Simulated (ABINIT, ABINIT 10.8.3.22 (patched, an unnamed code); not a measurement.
# Quasiparticle gap of Ca2Ge (Fm-3m) in ABINIT

Wanted: ground state, empty states, screening and self-energy for Ca2Ge (Fm-3m).

Program: ABINIT 10.8.3.22 (patched build). Level of theory: LDA and many-body steps on it, plane waves. Results are calculated unless marked as measured.

## 1. Set-up

The structure is cubic, space group Fm-3m (No. 225). Conventional cell: a = 7.187 Å, b = 7.187 Å, c = 7.187 Å, α = 90.00°, β = 90.00°, γ = 90.00°. Ca has 4 Ge at 3.11 Å nearest. Nearest to Ge lie 8 Ca at 3.11 Å. Farther neighbours are not listed.

Structure file:

```cif
data_structure
_symmetry_space_group_name_H-M 'P 1'
_symmetry_Int_Tables_number 1
_cell_length_a 5.0823
_cell_length_b 5.0823
_cell_length_c 5.0823
_cell_angle_alpha 60.000
_cell_angle_beta 60.000
_cell_angle_gamma 60.000
_cell_volume 92.82
loop_
_atom_site_label
_atom_site_type_symbol
_atom_site_fract_x
_atom_site_fract_y
_atom_site_fract_z
_atom_site_occupancy
Ca1 Ca 0.75000 0.75000 0.75000 1
Ca2 Ca 0.25000 0.25000 0.25000 1
Ge3 Ge 0.00000 0.00000 0.00000 1
```

The cell and positions are those that the Materials Project relaxed with its own functionals (PBE, PBE+U or r2SCAN), kept fixed.

## 2. Ground state

This step: ABINIT 10.8.3.22 (patched build); DFT, LDA, plane waves, norm-conserving pseudopotentials.

The ground-state density comes first.

run.abi reads:

```
acell 3*1.0 Angstrom
rprim 
  -0.000000000000 3.593705330000 3.593705330000
  3.593705330000 -0.000000000000 3.593705330000
  3.593705330000 3.593705330000 -0.000000000000
ntypat 2
znucl 20 32
natom 3
typat 1 1 2
xred 
  0.750000000000 0.750000000000 0.750000000000
  0.250000000000 0.250000000000 0.250000000000
  0.000000000000 0.000000000000 0.000000000000
pp_dirpath "pseudos"
pseudos "Ca.upf, Ge.upf"
ecut 35
ngkpt 6 6 6
nshiftk 1
shiftk 0 0 0
kptopt 1
chksymbreak 0
nband 22
occopt 1
tolvrs 1e-10
nstep 60
prtwf 0
optforces 0
optstress 0
indata_prefix "in"
outdata_prefix "out"
tmpdata_prefix "tmp"
```

Run with:

```sh
$ abinit run.abi > log
```

Numbers of over 12 decimals in the logs are rounded to 6 here.

The log of the run:

```text
.Version 10.8.3.22 of ABINIT. v10.8.2 released Aug 2026.

 Symmetries : space group Fm -3 m (#225); Bravais cF (face-center cubic)
================================================================================
 Values of the parameters that define the memory need of the present run
     intxc =       0    ionmov =       0      iscf =       7    lmnmax =       6
     lnmax =       6     mgfft =      54  mpssoang =       3    mqgrid =    3001
     natom =       3  nloc_mem =       1    nspden =       1   nspinor =       1
    nsppol =       1      nsym =      48    n1xccc =    2501    ntypat =       2
    occopt =       1   xclevel =       1
-    mband =          22        mffmem =           1         mkmem =          16
       mpw =        6233          nfft =      157464          nkpt =          16
================================================================================
  Rough estimation (10% accuracy) of disk space for files :
================================================================================

--------------------------------------------------------------------------------
------------- Echo of variables that govern the present computation ------------
--------------------------------------------------------------------------------
 -outvars: echo values of preprocessed input variables --------
            acell      1.8897261259E+00  1.8897261259E+00  1.8897261259E+00 Bohr

      chksymbreak           0
             ecut      3.50000000E+01 Hartree
-          fftalg         112

              ixc       -1012
              kpt      0.00000000E+00  0.00000000E+00  0.00000000E+00
                       1.66666667E-01  0.00000000E+00  0.00000000E+00
                       3.33333333E-01  0.00000000E+00  0.00000000E+00
                       5.00000000E-01  0.00000000E+00  0.00000000E+00
                       1.66666667E-01  1.66666667E-01  0.00000000E+00
                       3.33333333E-01  1.66666667E-01  0.00000000E+00
                       5.00000000E-01  1.66666667E-01  0.00000000E+00
                      -3.33333333E-01  1.66666667E-01  0.00000000E+00
                      -1.66666667E-01  1.66666667E-01  0.00000000E+00
   [... 5 further rows ...]
                      -3.33333333E-01  3.33333333E-01  1.66666667E-01
                      -3.33333333E-01  5.00000000E-01  1.66666667E-01
         kptrlatt        6    0    0      0    6    0      0    0    6
          kptrlen      5.76245543E+01
P           mkmem          16
            natom           3
            nband          22
            ngfft          54      54      54
             nkpt          16
            nstep          60
             nsym          48
           ntypat           2
              occ      2.000000  2.000000  2.000000  2.000000  2.000000  2.000000
                       2.000000  2.000000  2.000000  2.000000  2.000000  2.000000
                       2.000000  2.000000  2.000000  2.000000  2.000000  0.000000
                       0.000000  0.000000  0.000000  0.000000
        optforces           0
        optstress           0
            prtwf           0
            rprim     -0.0000000000E+00  3.5937053300E+00  3.5937053300E+00
[...]
spgroup         225

           tolvrs      1.00000000E-10

             xred      7.5000000000E-01  7.5000000000E-01  7.5000000000E-01
[...]
znucl       20.00000   32.00000

================================================================================

 chkinp: Checking input parameters for consistency.

================================================================================
== DATASET  1 ==================================================================
-   mpi_nproc: 1, omp_nthreads: -1 (-1 if OMP is not activated)

--- !DatasetInfo
iteration_state: {dtset: 1, }
dimensions: {natom: 3, nkpt: 16, mband: 22, nsppol: 1, nspinor: 1, nspden: 1, mpw: 6233, }
cutoff_energies: {ecut:  35.0, pawecutdg:  -1.0, }
electrons: {nelect:   3.40000000E+01, charge:   0.00000000E+00, occopt:   1.00000000E+00, tsmear:   1.00000000E-02, }

 Real(R)+Recip(G) space primitive vectors, cartesian coordinates (Bohr,Bohr^-1):
 R(1)=  0.0000000  6.7911189  6.7911189  G(1)= -0.0736256  0.0736256  0.0736256
 R(2)=  6.7911189  0.0000000  6.7911189  G(2)=  0.0736256 -0.0736256  0.0736256
 R(3)=  6.7911189  6.7911189  0.0000000  G(3)=  0.0736256  0.0736256 -0.0736256
 Unit cell volume ucvol=  6.2640323E+02 bohr^3
 Angles (23,13,12)=  6.00000000E+01  6.00000000E+01  6.00000000E+01 degrees

 getcut: wavevector=  0.0000  0.0000  0.0000  ngfft=  54  54  54
         ecut(hartree)=     35.000   => boxcut(ratio)=   2.11197

--- Pseudopotential description ------------------------------------------------
- Ca Generated using ONCVPSP code by D. R. Hamann
- 20.00000  10.00000  180309                  znucl, zion, pspdat
12 -1012 2 -1 1724                            pspcod,pspxc,lmax,lloc,mmax
     nproj     2     2     2
  pspatm : epsatm=   12.51424511
         --- l  ekb(1:nproj) -->
[...]
pspatm: atomic psp has been read  and splines computed

- Ge Generated using ONCVPSP code by D. R. Hamann
- 32.00000  14.00000  201201                  znucl, zion, pspdat
12 -1012 2 -1 1524                            pspcod,pspxc,lmax,lloc,mmax
     nproj     2     2     2
  pspatm : epsatm=   30.29532310
         --- l  ekb(1:nproj) -->
[...]
pspatm: atomic psp has been read  and splines computed

   1.88100965E+03                                ecore*ucvol(ha*bohr**3)
--------------------------------------------------------------------------------

_setup2: Arith. and geom. avg. npw (full set) are    6194.023    6194.005

================================================================================

--- !BeginCycle
iteration_state: {dtset: 1, }
solver: {iscf: 7, nstep: 60, nline: 4, wfoptalg: 0, }
tolerances: {tolvrs: 1.00E-10, }

     iter   Etot(hartree)      deltaE(h)  residm     vres2
 ETOT  1  -164.01960293935    -1.640E+02 8.261E-01 1.338E+03
 ETOT  2  -166.19657673725    -2.177E+00 5.351E-02 4.190E+03
 ETOT  3  -166.54000238966    -3.434E-01 2.996E-02 1.018E+03
 ETOT  4  -166.64799713302    -1.080E-01 1.303E-02 3.869E+01
 ETOT  5  -166.65273300215    -4.736E-03 5.677E-03 3.563E+00
 ETOT  6  -166.65308371441    -3.507E-04 5.694E-03 8.042E-02
 ETOT  7  -166.65309157328    -7.859E-06 2.897E-03 1.036E-02
 ETOT  8  -166.65309236974    -7.965E-07 1.988E-03 1.500E-02
 ETOT  9  -166.65309382719    -1.457E-06 9.053E-04 3.667E-04
 ETOT 10  -166.65309387311    -4.591E-08 9.929E-04 7.417E-07
 ETOT 11  -166.65309387382    -7.147E-10 4.367E-04 1.004E-06
 ETOT 12  -166.65309387398    -1.605E-10 4.783E-04 2.694E-07
 ETOT 13  -166.65309387401    -2.393E-11 2.928E-04 2.796E-09
 ETOT 14  -166.65309387401    -1.791E-12 3.000E-04 8.710E-10
 ETOT 15  -166.65309387401     7.674E-13 1.869E-04 2.961E-10
 ETOT 16  -166.65309387402    -9.322E-12 1.847E-04 2.359E-12

 At SCF step   16       vres2   =  2.36E-12 < tolvrs=  1.00E-10 =>converged.

--- !ResultsGS
iteration_state: {dtset: 1, }
comment   : Summary of ground state results
lattice_vectors:
- [ -0.0000000,   6.7911189,   6.7911189, ]
- [  6.7911189,  -0.0000000,   6.7911189, ]
- [  6.7911189,   6.7911189,  -0.0000000, ]
lattice_lengths: [   9.60409,    9.60409,    9.60409, ]
lattice_angles: [ 60.000,  60.000,  60.000, ] # degrees, (23, 13, 12)
lattice_volume:   6.2640323E+02
convergence: {deltae: -9.322E-12, res2:  2.359E-12, residm:  1.847E-04, diffor:  0.000E+00, }
etotal    :  -1.66653094E+02
entropy   :   0.00000000E+00
fermie    :   1.26399375E-01
cartesian_stress_tensor: null
pressure_GPa: null
xred      :
- [  7.5000E-01,   7.5000E-01,   7.5000E-01, Ca]
- [  2.5000E-01,   2.5000E-01,   2.5000E-01, Ca]
- [  0.0000E+00,   0.0000E+00,   0.0000E+00, Ge]
cartesian_forces: null
force_length_stats: {min: null, max: null, mean: null, }

 Integrated electronic density in atomic spheres:
 ------------------------------------------------
 Atom  Sphere_radius  Integrated_density
[...]
2        2.00000          7.58149502
    3        2.00000         11.55149944
================================================================================

 ----iterations are completed or convergence reached----

 Mean square residual over all n,k,spin=   35.649E-07; max=  18.467E-05
 reduced coordinates (array xred) for    3 atoms
       0.750000000000      0.750000000000      0.750000000000
       0.250000000000      0.250000000000      0.250000000000
       0.000000000000      0.000000000000      0.000000000000
 rms dE/dt=  0.0000E+00; max dE/dt=  0.0000E+00; dE/dt below (all hartree)
    1       0.000000000000      0.000000000000      0.000000000000
    2       0.000000000000      0.000000000000      0.000000000000
    3       0.000000000000      0.000000000000      0.000000000000

 cartesian coordinates (angstrom) at end:
    1      5.390558     5.390558     5.390558
    2      1.796853     1.796853     1.796853
    3      0.000000     0.000000     0.000000
 length scales=  1.889726125908  1.889726125908  1.889726125908 bohr
              =  1.000000000000  1.000000000000  1.000000000000 angstroms
 prteigrs : about to open file out_EIG
 Fermi (or HOMO) energy (hartree) =   0.12640   Average Vxc (hartree)=  -0.32943
 Eigenvalues (hartree) for nkpt=  16  k points:
 kpt#   1, nband= 22, wtk=  0.00463, kpt=  0.0000  0.0000  0.0000 (reduced coord)
  -1.35584   -1.35421   -0.70687   -0.70687   -0.70687   -0.70596   -0.70596   -0.66819
  -0.66819   -0.66819   -0.66360   -0.66360   -0.66360   -0.14246    0.11188    0.11188
   0.11188    0.16926    0.19299    0.19299    0.30812    0.30816
 prteigrs : prtvol=0 or 1, do not print more k-points.

--- !EnergyTerms
iteration_state     : {dtset: 1, }
comment             : Components of total free energy in Hartree
kinetic             :  9.32968010972673E+01
hartree             :  5.04537386666274E+01
xc                  : -3.59686042710468E+01
Ewald energy        : -9.13927497086778E+01
psp_core            :  3.00287348631203E+00
local_psp           : -1.46148209551945E+02
non_local_psp       : -3.98969435925539E+01
total_energy        : -1.66653093874017E+02
total_energy_eV     : -4.53486170649361E+03
band_energy         : -2.01332121229148E+01

== END DATASET(S) ==============================================================
================================================================================

 -outvars: echo values of variables after computation  --------
           etotal     -1.6665309387E+02
            nband          22
             nkpt          16
          spgroup         225
 [... the other variables as echoed above ...]

 Calculation completed.
```

The job ended after 97 s (1 MPI rank of Arm Neoverse V2, shared host; peak memory 0.12 GiB).

Numbers from this step:

* total energy: -4534.8617 eV
* gap: 0.5483 eV
* k of the valence top: 0.5, 0.5, 0
* k of the conduction bottom: 0.5, 0.5, 0
* least direct gap: 0.5483 eV

The gap is direct, at (0.500, 0.500, 0.000).

## 3. Empty states on the mesh, 2×2×2 mesh, 68 bands

The sums over transitions need many empty states on a uniform mesh; this step solves for them.

run.abi, as its differences from that of step 2:

```diff
@@ -16,3 +16,3 @@
 ecut 35
-ngkpt 6 6 6
+ngkpt 2 2 2
 nshiftk 1
@@ -21,9 +21,10 @@
 chksymbreak 0
-nband 22
-occopt 1
-tolvrs 1e-10
+iscf -2
+irdden 1
+istwfk *1
+nband 68
+nbdbuf 6
+tolwfr 1e-09
 nstep 60
-prtwf 0
-optforces 0
-optstress 0
+prtvol 0
 indata_prefix "in"
```

Run with:

```sh
$ abinit run.abi > log
```

The log of the run:

```text
.Version 10.8.3.22 of ABINIT. v10.8.2 released Aug 2026.

 Symmetries : space group Fm -3 m (#225); Bravais cF (face-center cubic)
[... echo of the input left out ...]
== DATASET  1 ==================================================================
-   mpi_nproc: 1, omp_nthreads: -1 (-1 if OMP is not activated)

--- !DatasetInfo
iteration_state: {dtset: 1, }
dimensions: {natom: 3, nkpt: 3, mband: 68, nsppol: 1, nspinor: 1, nspden: 1, mpw: 6230, }
cutoff_energies: {ecut:  35.0, pawecutdg:  -1.0, }
electrons: {nelect:   3.40000000E+01, charge:   0.00000000E+00, occopt:   1.00000000E+00, tsmear:   1.00000000E-02, }

 Real(R)+Recip(G) space primitive vectors, cartesian coordinates (Bohr,Bohr^-1):
 R(1)=  0.0000000  6.7911189  6.7911189  G(1)= -0.0736256  0.0736256  0.0736256
 R(2)=  6.7911189  0.0000000  6.7911189  G(2)=  0.0736256 -0.0736256  0.0736256
 R(3)=  6.7911189  6.7911189  0.0000000  G(3)=  0.0736256  0.0736256 -0.0736256
 Unit cell volume ucvol=  6.2640323E+02 bohr^3
 Angles (23,13,12)=  6.00000000E+01  6.00000000E+01  6.00000000E+01 degrees

 getcut: wavevector=  0.0000  0.0000  0.0000  ngfft=  54  54  54
         ecut(hartree)=     35.000   => boxcut(ratio)=   2.11197

--- Pseudopotential description ------------------------------------------------
- Ca Generated using ONCVPSP code by D. R. Hamann
- 20.00000  10.00000  180309                  znucl, zion, pspdat
12 -1012 2 -1 1724                            pspcod,pspxc,lmax,lloc,mmax
     nproj     2     2     2
  pspatm : epsatm=   12.51424511
         --- l  ekb(1:nproj) -->
             0   10.026170    0.975458
             1    2.942990    0.445396
             2   -3.490458   -1.115963
 pspatm: atomic psp has been read  and splines computed

- Ge Generated using ONCVPSP code by D. R. Hamann
- 32.00000  14.00000  201201                  znucl, zion, pspdat
12 -1012 2 -1 1524                            pspcod,pspxc,lmax,lloc,mmax
     nproj     2     2     2
  pspatm : epsatm=   30.29532310
         --- l  ekb(1:nproj) -->
[...]
pspatm: atomic psp has been read  and splines computed

--------------------------------------------------------------------------------

================================================================================
 prteigrs : about to open file out_EIG
 Non-SCF case, kpt    1 (  0.00000  0.00000  0.00000), residuals and eigenvalues=
  4.97E-10  8.26E-10  3.06E-10  4.61E-10  5.80E-10  3.97E-10  6.48E-10  6.03E-10
  7.32E-10  9.81E-10  5.44E-10  4.43E-10  9.84E-10  5.21E-10  2.44E-10  5.74E-10
  7.12E-10  1.95E-10  4.91E-10  5.93E-10  4.13E-10  6.72E-10  7.79E-10  2.64E-10
[...]
9.61E-10  1.73E-09  6.61E-08  7.65E-08
 -1.3558E+00 -1.3542E+00 -7.0687E-01 -7.0687E-01 -7.0687E-01 -7.0596E-01
 -7.0596E-01 -6.6819E-01 -6.6819E-01 -6.6819E-01 -6.6360E-01 -6.6360E-01
 -6.6360E-01 -1.4246E-01  1.1188E-01  1.1188E-01  1.1188E-01  1.6926E-01
[...]
1.0482E+00  1.0672E+00  1.0680E+00  1.0680E+00  1.0680E+00  1.0724E+00
  1.0724E+00  1.0747E+00  1.0831E+00  1.0831E+00  1.0831E+00  1.1222E+00
  1.1945E+00  1.1945E+00
 prteigrs : prtvol=0 or 1, do not print more k-points.

--- !ResultsGS
iteration_state: {dtset: 1, }
comment   : Summary of ground state results
lattice_vectors:
- [ -0.0000000,   6.7911189,   6.7911189, ]
- [  6.7911189,  -0.0000000,   6.7911189, ]
- [  6.7911189,   6.7911189,  -0.0000000, ]
lattice_lengths: [   9.60409,    9.60409,    9.60409, ]
lattice_angles: [ 60.000,  60.000,  60.000, ] # degrees, (23, 13, 12)
lattice_volume:   6.2640323E+02
convergence: {deltae:  0.000E+00, res2:  0.000E+00, residm:  9.887E-10, diffor:  0.000E+00, }
etotal    :  -1.66653094E+02
entropy   :   0.00000000E+00
fermie    :   1.26399375E-01
cartesian_stress_tensor: null
pressure_GPa: null
xred      :
- [  7.5000E-01,   7.5000E-01,   7.5000E-01, Ca]
- [  2.5000E-01,   2.5000E-01,   2.5000E-01, Ca]
- [  0.0000E+00,   0.0000E+00,   0.0000E+00, Ge]
cartesian_forces: null
force_length_stats: {min: null, max: null, mean: null, }

 Integrated electronic density in atomic spheres:
 ------------------------------------------------
 Atom  Sphere_radius  Integrated_density
[...]
================================================================================

 ----iterations are completed or convergence reached----

 Mean square residual over all n,k,spin=   56.720E-11; max=  98.872E-11
 reduced coordinates (array xred) for    3 atoms
[...]
0.250000000000      0.250000000000      0.250000000000
       0.000000000000      0.000000000000      0.000000000000

 cartesian coordinates (angstrom) at end:
    1      5.390558     5.390558     5.390558
    2      1.796853     1.796853     1.796853
    3      0.000000     0.000000     0.000000
 length scales=  1.889726125908  1.889726125908  1.889726125908 bohr
              =  1.000000000000  1.000000000000  1.000000000000 angstroms
 prteigrs : about to open file out_EIG
 Eigenvalues (hartree) for nkpt=   3  k points:
 kpt#   1, nband= 68, wtk=  0.12500, kpt=  0.0000  0.0000  0.0000 (reduced coord)
[...]
0.88440    1.02532    1.02532    1.02532    1.04820    1.04820    1.04820    1.06722
   1.06796    1.06796    1.06796    1.07242    1.07242    1.07469    1.08311    1.08311
   1.08311    1.12218    1.19448    1.19448
 prteigrs : prtvol=0 or 1, do not print more k-points.

== END DATASET(S) ==============================================================
================================================================================

 -outvars: echo values of variables after computation  --------
            nband          68
             nkpt           3
          spgroup         225
 [... the other variables as echoed above ...]

 Calculation completed.
```

Run time: 28 s. Hardware: 1 MPI rank; peak memory 0.09 GiB.

Numbers from this step:

```yaml
gap: 0.5483 eV
k_of_the_valence_top: 0.5, 0.5, 0
k_of_the_conduction_bottom: 0.5, 0.5, 0
least_direct_gap: 0.5483 eV
k_points_computed: 3
lowest_point_of_the_top_converged_band_above_the_valence_top: 25.80 eV
```

On this mesh the gap is 0.548 eV.

[end of part 1 of 2]

[Paths, hosts, dates, memory and timing lines, banners, echoed tables and standing remarks are left out of the program output.]

[Logs are printed without paths, hosts, clocks, repeated set-up lines and the standing remarks that a program may print on its own settings, such as how far it seeks lower states.]

[Runs of the session that timed out or met a known fault of the program may be left out.]

[Hosts, paths, dates, database ids (printed as entryN), source tags and the programs' standing remarks are cut or masked in the printed files.]

[G0W0 gaps are taken among the corrected bands and points alone; a level outside them can change the order at an edge.]

[Where the unnamed code stands beside ABINIT at settings called matched, ABINIT's density can come from a denser mesh and the files from another edition; pairs whose starting gaps differed by over 0.03 eV were left out, so agreement reads better than it is.]
